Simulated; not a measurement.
# GaN (F-43m) under biaxial strain in the (001) plane

Wanted: the shifts of the zone-centre modes of GaN (F-43m) with strain.

Calculated with an electronic-structure code; DFT PBE, scalar-relativistic, plane waves, PAW; PAW set soft_1.

## (1) Starting point

It takes space group F-43m (No. 216, cubic). The conventional cell has a = 4.507 Å, b = 4.507 Å, c = 4.507 Å, α = 90.00°, β = 90.00°, γ = 90.00°. Nearest to N lie 4 Ga at 1.95 Å. Nearest to Ga lie 4 N at 1.95 Å. Farther neighbours and most contacts between anions are not listed.

## (2) Relaxation

Harmonic phonons are second derivatives at a point where the forces vanish, and they are wanted at zero stress, so atoms and cell are relaxed first.

File input.yaml:

```yaml
crystal:
  lattice:
    - [0.0, 2.2535006075, 2.2535006075]
    - [2.2535006075, 0.0, 2.2535006075]
    - [2.2535006075, 2.2535006075, 0.0]
  atoms:
    - { symbol: "N", position: [0.25, 0.25, 0.25] }
    - { symbol: Ga, position: [0.0, 0.0, 0.0] }
kpoints:
  mp_grid: { grid: [10, 10, 10] }
hamiltonian:
  xc: pbe
  pseudopotentials: { kind: paw, paw: { folder: soft_1 } }
scf:
  occupations: { method: gaussian, width: 0.02 }
output:
  forces: true
  stress: true
  eigenvalues: true
relax:
  adjacent_minimum: "off"
  f_tol: 0.005
  max_steps: 80
  cell: { stress_tol: 0.05 }
```

Launch:

```console
dft run input.yaml --threads 4 --pin off --max-ram 10240MiB --backend cpu --events-out ev --progress --plain --runs-dir out
```

Numbers of over 12 decimals in the logs are rounded to 6 here.

Log:

```text
Engine: dft, aarch64-unknown-linux-gnu
Pseudopotentials: kind: paw
Pseudopotential: N, paw, valence charge 5, recommended cutoff 420 eV (normal), soft_1/N.paw
Pseudopotential: Ga, paw, valence charge 13, recommended cutoff 420 eV (normal), soft_1/Ga.paw
Functional definition: PBE
  parameter kappa = 0.804
  parameter beta = 0.066725
  exchange = pbe_x(kappa = kappa, mu = beta*pi^2/3)
  correlation = pbe_c(beta = beta)
Crystal: 2 atoms, lattice volume = 22.888 Å³
Basis set: ecut = 420 eV, 459 PW (Γ), exchange–correlation on 48×48×48 points (8 copies of the dense FFT grid, shifted against one another)
Bands: 13, of which v1, the nominal top of the filled ones, is band 9 counted from 1 (8 counted from 0)
Symmetry: 24 space group operations
Space group: F-43m (ITA 216), of the structure as read, at distance tolerance 2.8e-5 Å
k-points: 47 of 1000 (time reversal used)
Non-local potential: N, projectors of the file, l = 0: 2, l = 1: 2, l = 2: 1
Non-local potential: Ga, projectors of the file, l = 0: 2, l = 1: 2, l = 2: 3, l = 3: 1
PAW form: soft (Blöchl's): semilocal exchange-correlation on the pseudo side does not see the compensation charge
PAW one-centre angular grid: N, 110 points (default); XC on 64 Gauss nodes
PAW one-centre angular grid: Ga, 590 points (default); XC on 64 Gauss nodes
Initial density: superposition of atomic densities (chi_scale 0.1, normalization cell, long waves kept (reshape's long-wave potential 0.00 eV rms))
Initial wavefunctions: pseudopotential atomic-orbital guess
Functional: x = pbe(κ = 0.804, μ = 0.219515), c = pbe(β = 0.066725)
SCF iter   1: F=—  HF=-4168.581873 eV  |F-HF|=—  |Δ(HF+E_count)|=         —  Δρ=1.12e-1  dr2=2.52e0  ethr=3.10e-3  ⟨swp⟩=4.7  Hψ=3128  notcnv=0
preconditioner: auto → none  [insulator: Δε(μ)=2.563 eV  Ē_g=19.105 eV  σ=0.020 eV  W_gap=1.00  n_scr=8 (ndim 8)  ℏωp=32.9 eV  f_vac=0.000  D(μ)=0.00/eV (n_scr^D=0)  ε∞_Penn≈4.0]
SCF iter   2: F=—  HF=-4167.982817 eV  |F-HF|=—  |Δ(HF+E_count)|=   5.99e-1  Δρ=4.32e-2  dr2=3.63e-1  ethr=3.10e-3  ⟨swp⟩=2.7  Hψ=1515  notcnv=0
SCF iter   3: F=—  HF=-4167.910080 eV  |F-HF|=—  |Δ(HF+E_count)|=   7.27e-2  Δρ=1.18e-2  dr2=1.32e-2  ethr=2.01e-3  ⟨swp⟩=2.6  Hψ=1083  notcnv=0
SCF iter   4: F=—  HF=-4167.903155 eV  |F-HF|=—  |Δ(HF+E_count)|=   6.93e-3  Δρ=2.12e-3  dr2=5.16e-4  ethr=7.31e-5  ⟨swp⟩=2.0  Hψ=1297  notcnv=0
SCF iter   5: F=—  HF=-4167.902996 eV  |F-HF|=—  |Δ(HF+E_count)|=   1.59e-4  Δρ=3.58e-4  dr2=1.27e-5  ethr=2.86e-6  ⟨swp⟩=2.0  Hψ=1216  notcnv=0
SCF iter   6: F=—  HF=-4167.903009 eV  |F-HF|=—  |Δ(HF+E_count)|=   1.27e-5  Δρ=2.39e-5  dr2=7.54e-8  ethr=5.56e-10  ⟨swp⟩=4.3  Hψ=3480  notcnv=0
SCF iter   7: F=-4167.903009 eV  HF=-4167.903009 eV  |F-HF|=3.56e-10  |Δ(HF+E_count)|=   1.09e-7  Δρ=1.79e-6  dr2=5.92e-10  ethr=4.19e-10  ⟨swp⟩=2.1  Hψ=2237  notcnv=0
SCF 1 converged in 7 iterations: F = -4167.903009 eV  dr2 = 5.92e-10
  greatest PAW one-centre occupation: 0.995 electrons in one spin orbital (limit 2), on the Ga atom at site 1 (counted from 0), in its partial waves of l = 2
relax step   1: F+E_penalty+E_count = -4167.90300878 eV  Δ(F+E_penalty+E_count) = +0.000e0 eV  max|allowed force component| = 3.701e-17 eV/Å  Δτ_max = 0.0000 Å  P = +5.058 GPa  Ω = 22.888 Å³  (7 SCF iters, dr2 threshold 1.00e-7 eV, accepted)
Crystal: 2 atoms, lattice volume = 23.255 Å³
Initial density: handed on by an earlier stage of this run
Initial wavefunctions: those handed on with the density
iter 1 solved again at ethr=1.32e-5 eV; its pass at ethr=3.10e-3 eV (dr2=2.37e-3 eV) is discarded
SCF iter   1: F=—  HF=-4167.911024 eV  |F-HF|=—  |Δ(HF+E_count)|=         —  Δρ=3.10e-3  dr2=2.41e-3  ethr=1.32e-5  ⟨swp⟩=2.0  Hψ=3781  notcnv=0
preconditioner: auto → none  [insulator: Δε(μ)=1.594 eV  Ē_g=18.625 eV  σ=0.020 eV  W_gap=1.00  n_scr=8 (ndim 8)  ℏωp=32.7 eV  f_vac=0.003  D(μ)=0.00/eV (n_scr^D=0)  ε∞_Penn≈4.1]
SCF iter   2: F=—  HF=-4167.910482 eV  |F-HF|=—  |Δ(HF+E_count)|=   5.42e-4  Δρ=1.08e-3  dr2=3.42e-4  ethr=1.32e-5  ⟨swp⟩=2.7  Hψ=1038  notcnv=0
SCF iter   3: F=—  HF=-4167.910423 eV  |F-HF|=—  |Δ(HF+E_count)|=   5.87e-5  Δρ=3.12e-4  dr2=1.13e-5  ethr=1.90e-6  ⟨swp⟩=2.8  Hψ=996  notcnv=0
SCF iter   4: F=—  HF=-4167.910418 eV  |F-HF|=—  |Δ(HF+E_count)|=   4.87e-6  Δρ=9.51e-5  dr2=9.59e-7  ethr=6.29e-8  ⟨swp⟩=2.1  Hψ=945  notcnv=0
iter 5 did not close the SCF: its close was put off for the readings that it lacked (scf_convergence_deferred on its scf_iter line)
SCF iter   5: F=-4167.910419 eV  HF=-4167.910419 eV  |F-HF|=3.09e-9  |Δ(HF+E_count)|=   7.52e-7  Δρ=7.45e-6  dr2=8.28e-9  ethr=5.33e-9  ⟨swp⟩=2.2  Hψ=817  notcnv=0
SCF iter   6: F=-4167.910419 eV  HF=-4167.910419 eV  |F-HF|=2.36e-10  |Δ(HF+E_count)|=   9.48e-9  Δρ=1.09e-6  dr2=1.43e-10  ethr=4.60e-11  ⟨swp⟩=1.1  Hψ=1842  notcnv=0
SCF 2 converged in 6 iterations: F = -4167.910419 eV  dr2 = 1.43e-10
relax step   2: F+E_penalty+E_count = -4167.91041904 eV  Δ(F+E_penalty+E_count) = -7.410e-3 eV  max|allowed force component| = 9.830e-18 eV/Å  Δτ_max = 0.0000 Å  P = +2.031 GPa  Ω = 23.255 Å³  energy of the carried Pulay correction = -6.753e-4 eV  (6 SCF iters, dr2 threshold 2.00e-7 eV, accepted)
Crystal: 2 atoms, lattice volume = 23.509 Å³
iter 1 solved again at ethr=5.92e-6 eV; its pass at ethr=3.10e-3 eV (dr2=1.07e-3 eV) is discarded
SCF iter   1: F=—  HF=-4167.911890 eV  |F-HF|=—  |Δ(HF+E_count)|=         —  Δρ=2.07e-3  dr2=1.09e-3  ethr=5.92e-6  ⟨swp⟩=2.0  Hψ=3779  notcnv=0
preconditioner: auto → none  [insulator: Δε(μ)=1.532 eV  Ē_g=18.547 eV  σ=0.020 eV  W_gap=1.00  n_scr=8 (ndim 8)  ℏωp=32.5 eV  f_vac=0.003  D(μ)=0.00/eV (n_scr^D=0)  ε∞_Penn≈4.1]
SCF iter   2: F=—  HF=-4167.911647 eV  |F-HF|=—  |Δ(HF+E_count)|=   2.44e-4  Δρ=7.26e-4  dr2=1.56e-4  ethr=5.92e-6  ⟨swp⟩=2.0  Hψ=897  notcnv=0
SCF iter   3: F=—  HF=-4167.911622 eV  |F-HF|=—  |Δ(HF+E_count)|=   2.47e-5  Δρ=2.05e-4  dr2=4.91e-6  ethr=8.67e-7  ⟨swp⟩=2.8  Hψ=999  notcnv=0
SCF iter   4: F=—  HF=-4167.911619 eV  |F-HF|=—  |Δ(HF+E_count)|=   3.18e-6  Δρ=6.32e-5  dr2=4.30e-7  ethr=2.73e-8  ⟨swp⟩=2.1  Hψ=957  notcnv=0
iter 5 did not close the SCF: its close was put off for the readings that it lacked (scf_convergence_deferred on its scf_iter line)
SCF iter   5: F=-4167.911619 eV  HF=-4167.911619 eV  |F-HF|=3.09e-9  |Δ(HF+E_count)|=   3.62e-7  Δρ=4.94e-6  dr2=3.96e-9  ethr=2.39e-9  ⟨swp⟩=2.6  Hψ=983  notcnv=0
SCF iter   6: F=-4167.911619 eV  HF=-4167.911619 eV  |F-HF|=1.46e-10  |Δ(HF+E_count)|=   5.30e-9  Δρ=7.33e-7  dr2=7.00e-11  ethr=2.20e-11  ⟨swp⟩=1.1  Hψ=1833  notcnv=0
SCF 3 converged in 6 iterations: F = -4167.911619 eV  dr2 = 7.00e-11
relax step   3: F+E_penalty+E_count = -4167.91161899 eV  Δ(F+E_penalty+E_count) = -1.200e-3 eV  max|allowed force component| = 9.252e-18 eV/Å  Δτ_max = 0.0000 Å  P = +0.086 GPa  Ω = 23.509 Å³  energy of the carried Pulay correction = -1.134e-3 eV  (6 SCF iters, dr2 threshold 2.00e-7 eV, accepted)
[...]
relax step   4: F+E_penalty+E_count = -4167.91160174 eV  Δ(F+E_penalty+E_count) = +1.725e-5 eV  max|allowed force component| = 2.371e-17 eV/Å  Δτ_max = 0.0000 Å  P = +0.002 GPa  Ω = 23.520 Å³  energy of the carried Pulay correction = -1.155e-3 eV  (6 SCF iters, dr2 threshold 1.83e-8 eV, accepted)
[...]
relax step   5: F+E_penalty+E_count = -4167.91294787 eV  Δ(F+E_penalty+E_count) = -1.346e-3 eV  max|allowed force component| = 3.585e-17 eV/Å  Δτ_max = 0.0000 Å  P = +0.081 GPa  Ω = 23.520 Å³  stress off target by 8.12e-2 GPa  SCF on the basis re-selected at this cell (its energy is not comparable with the rows above)  (6 SCF iters)
[...]
relax step   6: F+E_penalty+E_count = -4167.91293119 eV  Δ(F+E_penalty+E_count) = +1.668e-5 eV  max|allowed force component| = 2.602e-17 eV/Å  Δτ_max = 0.0000 Å  P = +0.001 GPa  Ω = 23.531 Å³  energy of the carried Pulay correction = -1.948e-5 eV  (6 SCF iters, dr2 threshold 1.65e-8 eV, accepted)
iter 1 solved again at ethr=2.83e-8 eV; its pass at ethr=3.10e-3 eV (dr2=5.09e-6 eV) is discarded
SCF iter   1: F=—  HF=-4167.912929 eV  |F-HF|=—  |Δ(HF+E_count)|=         —  Δρ=2.13e-7  dr2=2.91e-12  ethr=2.83e-8  ⟨swp⟩=3.2  Hψ=4973  notcnv=0
eigensolver tolerance schedule: the retry pair's looser diagonalisation over-reported the residual by 1753136.21 of it (diagonalisation noise at an unbounded share of the residual, at the tolerance the schedule requests for it); recorded, not acted on — ethr = c·dr2/N_el stays at c = 1.0e-1
SCF iter   2: F=—  HF=-4167.912931 eV  |F-HF|=—  |Δ(HF+E_count)|=   2.08e-6  Δρ=1.17e-7  dr2=1.25e-12  ethr=1.00e-12  ⟨swp⟩=2.4  Hψ=1095  notcnv=0
iter 3 did not close the SCF: its close was put off for the readings that it lacked (scf_convergence_deferred on its scf_iter line)
SCF iter   3: F=-4167.912931 eV  HF=-4167.912931 eV  |F-HF|=1.82e-12  |Δ(HF+E_count)|=  9.09e-13  Δρ=7.47e-8  dr2=4.16e-13  ethr=1.00e-12  ⟨swp⟩=1.0  Hψ=611  notcnv=0
iter 4 did not close the SCF: its close was put off for the readings that it lacked (scf_convergence_deferred on its scf_iter line)
SCF iter   4: F=-4167.912931 eV  HF=-4167.912931 eV  |F-HF|=0.00e0  |Δ(HF+E_count)|=    0.00e0  Δρ=5.28e-8  dr2=2.04e-13  ethr=1.00e-12  ⟨swp⟩=1.0  Hψ=611  notcnv=0
iter 5 did not close the SCF: its close was put off for the readings that it lacked (scf_convergence_deferred on its scf_iter line)
SCF iter   5: F=-4167.912931 eV  HF=-4167.912931 eV  |F-HF|=9.09e-13  |Δ(HF+E_count)|=    0.00e0  Δρ=2.95e-9  dr2=7.01e-16  ethr=1.00e-12  ⟨swp⟩=1.0  Hψ=611  notcnv=0
iter 6 did not close the SCF: its close was put off for the readings that it lacked (scf_convergence_deferred on its scf_iter line)
SCF iter   6: F=-4167.912931 eV  HF=-4167.912931 eV  |F-HF|=0.00e0  |Δ(HF+E_count)|=  9.09e-13  Δρ=7.39e-10  dr2=4.55e-17  ethr=1.00e-12  ⟨swp⟩=1.0  Hψ=611  notcnv=0
SCF iter   7: F=-4167.912931 eV  HF=-4167.912931 eV  |F-HF|=1.82e-12  |Δ(HF+E_count)|=  9.09e-13  Δρ=2.31e-10  dr2=2.60e-18  ethr=1.00e-12  ⟨swp⟩=1.9  Hψ=1607  notcnv=0
SCF 7 converged in 7 iterations: F = -4167.912931 eV  dr2 = 2.60e-18
relax step   7: F+E_penalty+E_count = -4167.91293119 eV  Δ(F+E_penalty+E_count) = +0.000e0 eV  max|allowed force component| = 2.544e-17 eV/Å  Δτ_max = 0.0000 Å  P = +0.002 GPa  Ω = 23.531 Å³  stress off target by 1.65e-3 GPa  SCF on the basis re-selected at this cell (its energy is not comparable with the rows above)  (7 SCF iters)
basis re-selected at this cell: Δ(F+E_penalty+E_count) = +0.000e0 eV, ΔP = +0.001 GPa vs the last step (what re-selecting the basis moved, of the pressure what is left beyond the Pulay correction that the steps carried, after the strain that the cell walked since its last selection, with what the two solves' SCF thresholds leave and, on support functions, any second-order correction that the steps lacked; it is no me [...]
SCF converged after 7 iterations
Free energy (F): -4167.912931 eV
Harris-Foulkes:  -4167.912931 eV  (|F-HF|=1.82e-12)
Internal energy: -4167.912931 eV  (E = F + TS)
E sigma→0 (E₀):  -4167.912931 eV
Fermi energy:    9.994623 eV
--- Per-component energies (eV) ---
  E_band       = -12.469366
  E_kinetic    = 239.705570
  E_local      = -1436.117811  (includes V_loc(G=0)·N_el)
  E_nonlocal   = -54.832816
  E_hartree    = 902.513705
  E_xc         = -121.961588
  E_vxc        = -130.459244  (∫ρ·V_xc dr)
  E_paw        = -2124.382431  (= ΣΔE_a)
  E_vpaw       = -435.793220  (= ΣTr[D̂ρ^β])
  E_aug_tail   = 0.000745  (compensation charges beyond the density's cutoff)
  E_ewald      = -1572.838305
  E_smearing   = -0.000000  (= −TS)
  E_closure    = 0.000000  (closes the sum)
  Σ components = -4167.912931   (vs F -4167.912931, Δ=0.00e0)
--- Forces (eV/Å), atoms counted from 1 ---
  atom   1  N      0.00000000     0.00000000     0.00000000
  atom   2  Ga     0.00000000     0.00000000     0.00000000
  max |Σ_I F_I| component: 1.83e-16 eV/Å
--- Stress (GPa, compression-positive) ---
        0.001648       0.000000       0.000000
        0.000000       0.001648       0.000000
        0.000000       0.000000       0.001648
  P = ⅓ Tr σ = 0.0016 GPa (0.016 kbar)
--- Band table (eV; the first three rows and the last of 47) ---
  k-point 0: bands = [... 5 lower, -3.9484, 9.2238, 9.2238, 9.2238, 10.7651, 19.3677, 19.3677, 19.3677]
  k-point 1: bands = [... 5 lower, -3.9496, 8.1122, 9.1210, 9.1210, 11.6460, 18.8681, 19.5254, 19.5254]
  k-point 2: bands = [... 5 lower, -3.9483, 6.3396, 8.8681, 8.8681, 12.7184, 18.0927, 19.7819, 19.7819]
  k-point 46: bands = [... 5 lower, -2.0163, 3.5807, 5.7546, 5.7974, 15.0002, 17.1622, 19.7248, 20.2871]
--- Relaxed structure (5 steps of the walk, 5 accepted, 2 SCFs on fresh bases) ---
  F+E_penalty+E_count = -4167.91293119 eV   max|allowed force component| = 2.544e-17 eV/Å   (the final SCF, on the basis selected at the relaxed cell)
  cell:  # Å, volume = 23.5309 Å³
    - [0, 2.274414, 2.274414]
    - [2.274414, 0, 2.274414]
    - [2.274414, 2.274414, 0]
  atoms:
    - { symbol: N, position: [0.250000, 0.250000, 0.250000] }
    - { symbol: Ga, position: [0, 0, 0] }
```

Run time: 3.2 s. Hardware: 4 threads of Arm Neoverse V2, shared host; peak memory 0.32 GiB.

Step by step:

```
step  energy less that of the first step (eV)  largest force component (eV/Å)  pressure (GPa)  volume (Å³)
   1                                   0.0000                          0.0000            5.06        22.89
   2                                  -0.0074                          0.0000            2.03        23.26
   3                                  -0.0086                          0.0000            0.09        23.51
   4                                  -0.0086                          0.0000            0.00        23.52
  5*                                  -0.0099                          0.0000            0.08        23.52
   6                                  -0.0099                          0.0000            0.00        23.53
  7*                                  -0.0099                          0.0000            0.00        23.53
```

Relaxation steps marked * repeat the geometry before them on a plane-wave basis chosen anew for their cell, so energy and pressure can jump there.

Forces are held to the 24 operations that the run works with; a distortion that breaks them can't arise in this run.

```
conventional cell, symmetrised  before  after  change
                         a (Å)   4.507  4.549  +0.9 %
                         b (Å)   4.507  4.549  +0.9 %
                         c (Å)   4.507  4.549  +0.9 %
              volume (Å³/atom)   11.44  11.77  +2.8 %
```

Final coordinates:

```
N Ga
1.0
     0.00000    2.27441    2.27441
     2.27441    0.00000    2.27441
     2.27441    2.27441    0.00000
N Ga
1 1
Direct
  0.25000 0.25000 0.25000
  0.00000 0.00000 0.00000
```

This step gave:

| Item | Value |
| --- | --- |
| pressure | 0.001648 GPa |
| gap on the k-mesh | 1.541 eV |
| volume per atom | 11.77 Å³ |

In this step the volume went from 11.44 to 11.77 Å³/atom.

## (3) Tight relaxation

A first tight relaxation and response on 12×12×12 k points, not shown, drew a warning on the mesh, so the tight relaxation is repeated on 16×16×16 points.

input.yaml, the sections that differ from step 2:

```yaml
crystal:
  lattice:
    - [0.0, 2.27441411, 2.27441411]
    - [2.27441411, 0.0, 2.27441411]
    - [2.27441411, 2.27441411, 0.0]
  atoms:
    - { symbol: "N", position: [0.25, 0.25, 0.25] }
    - { symbol: Ga, position: [0.0, 0.0, 0.0] }
kpoints:
  mp_grid: { grid: [16, 16, 16] }
scf:
  occupations: { method: fixed }
relax:
  adjacent_minimum: "off"
  f_tol: 0.001
  max_steps: 60
  cell: { stress_tol: 0.01 }
# hamiltonian, output: as in step 2
```

Log:

```text
[...]
Crystal: 2 atoms, lattice volume = 23.531 Å³
Basis set: ecut = 420 eV, 459 PW (Γ), exchange–correlation on 48×48×48 points (8 copies of the dense FFT grid, shifted against one another)
Bands: 13, of which v1, the nominal top of the filled ones, is band 9 counted from 1 (8 counted from 0)
Symmetry: 24 space group operations
[...]
k-points: 145 of 4096 (time reversal used)
[...]
k-point 144: bands = [... 5 lower, -1.9924, 3.6336, 5.6539, 5.7229, 15.3887, 17.3337, 19.2756, 20.2192]
--- Relaxed structure (1 steps of the walk, 1 accepted, 1 SCFs on fresh bases) ---
[...]
cell:  # Å, volume = 23.5309 Å³
    - [0.0, 2.27441411, 2.27441411]
    - [2.27441411, 0.0, 2.27441411]
    - [2.27441411, 2.27441411, 0.0]
  atoms:
    - { symbol: N, position: [0.25, 0.25, 0.25] }
    - { symbol: Ga, position: [0.0, 0.0, 0.0] }
[key lines of the parts left out:]
SCF converged after 6 iterations
Free energy (F): -4167.913027 eV
Fermi energy:    9.223664 eV
P = ⅓ Tr σ = 0.0061 GPa (0.061 kbar)
```

Run time: 2.5 s. Hardware: 4 threads; peak memory 0.37 GiB; 9.4 s of CPU time.

Little changed from the start: no atom moved by 0.005 Å and no cell edge by 0.1 %.

Numbers from this step:

```
pressure : 0.006137 GPa
```

The forces vanish by symmetry and the pressure is 0.006 GPa, within the tolerances set. The cell now holds 11.77 Å³/atom.

(Continued in part 2 of 3.)

[Logs are printed without paths, hosts, clocks, repeated set-up lines and the standing remarks that a program may print on its own settings, such as how far it seeks lower states.]

[Hosts, paths, dates, database ids (printed as entryN), source tags and the programs' standing remarks are cut or masked in the printed files.]
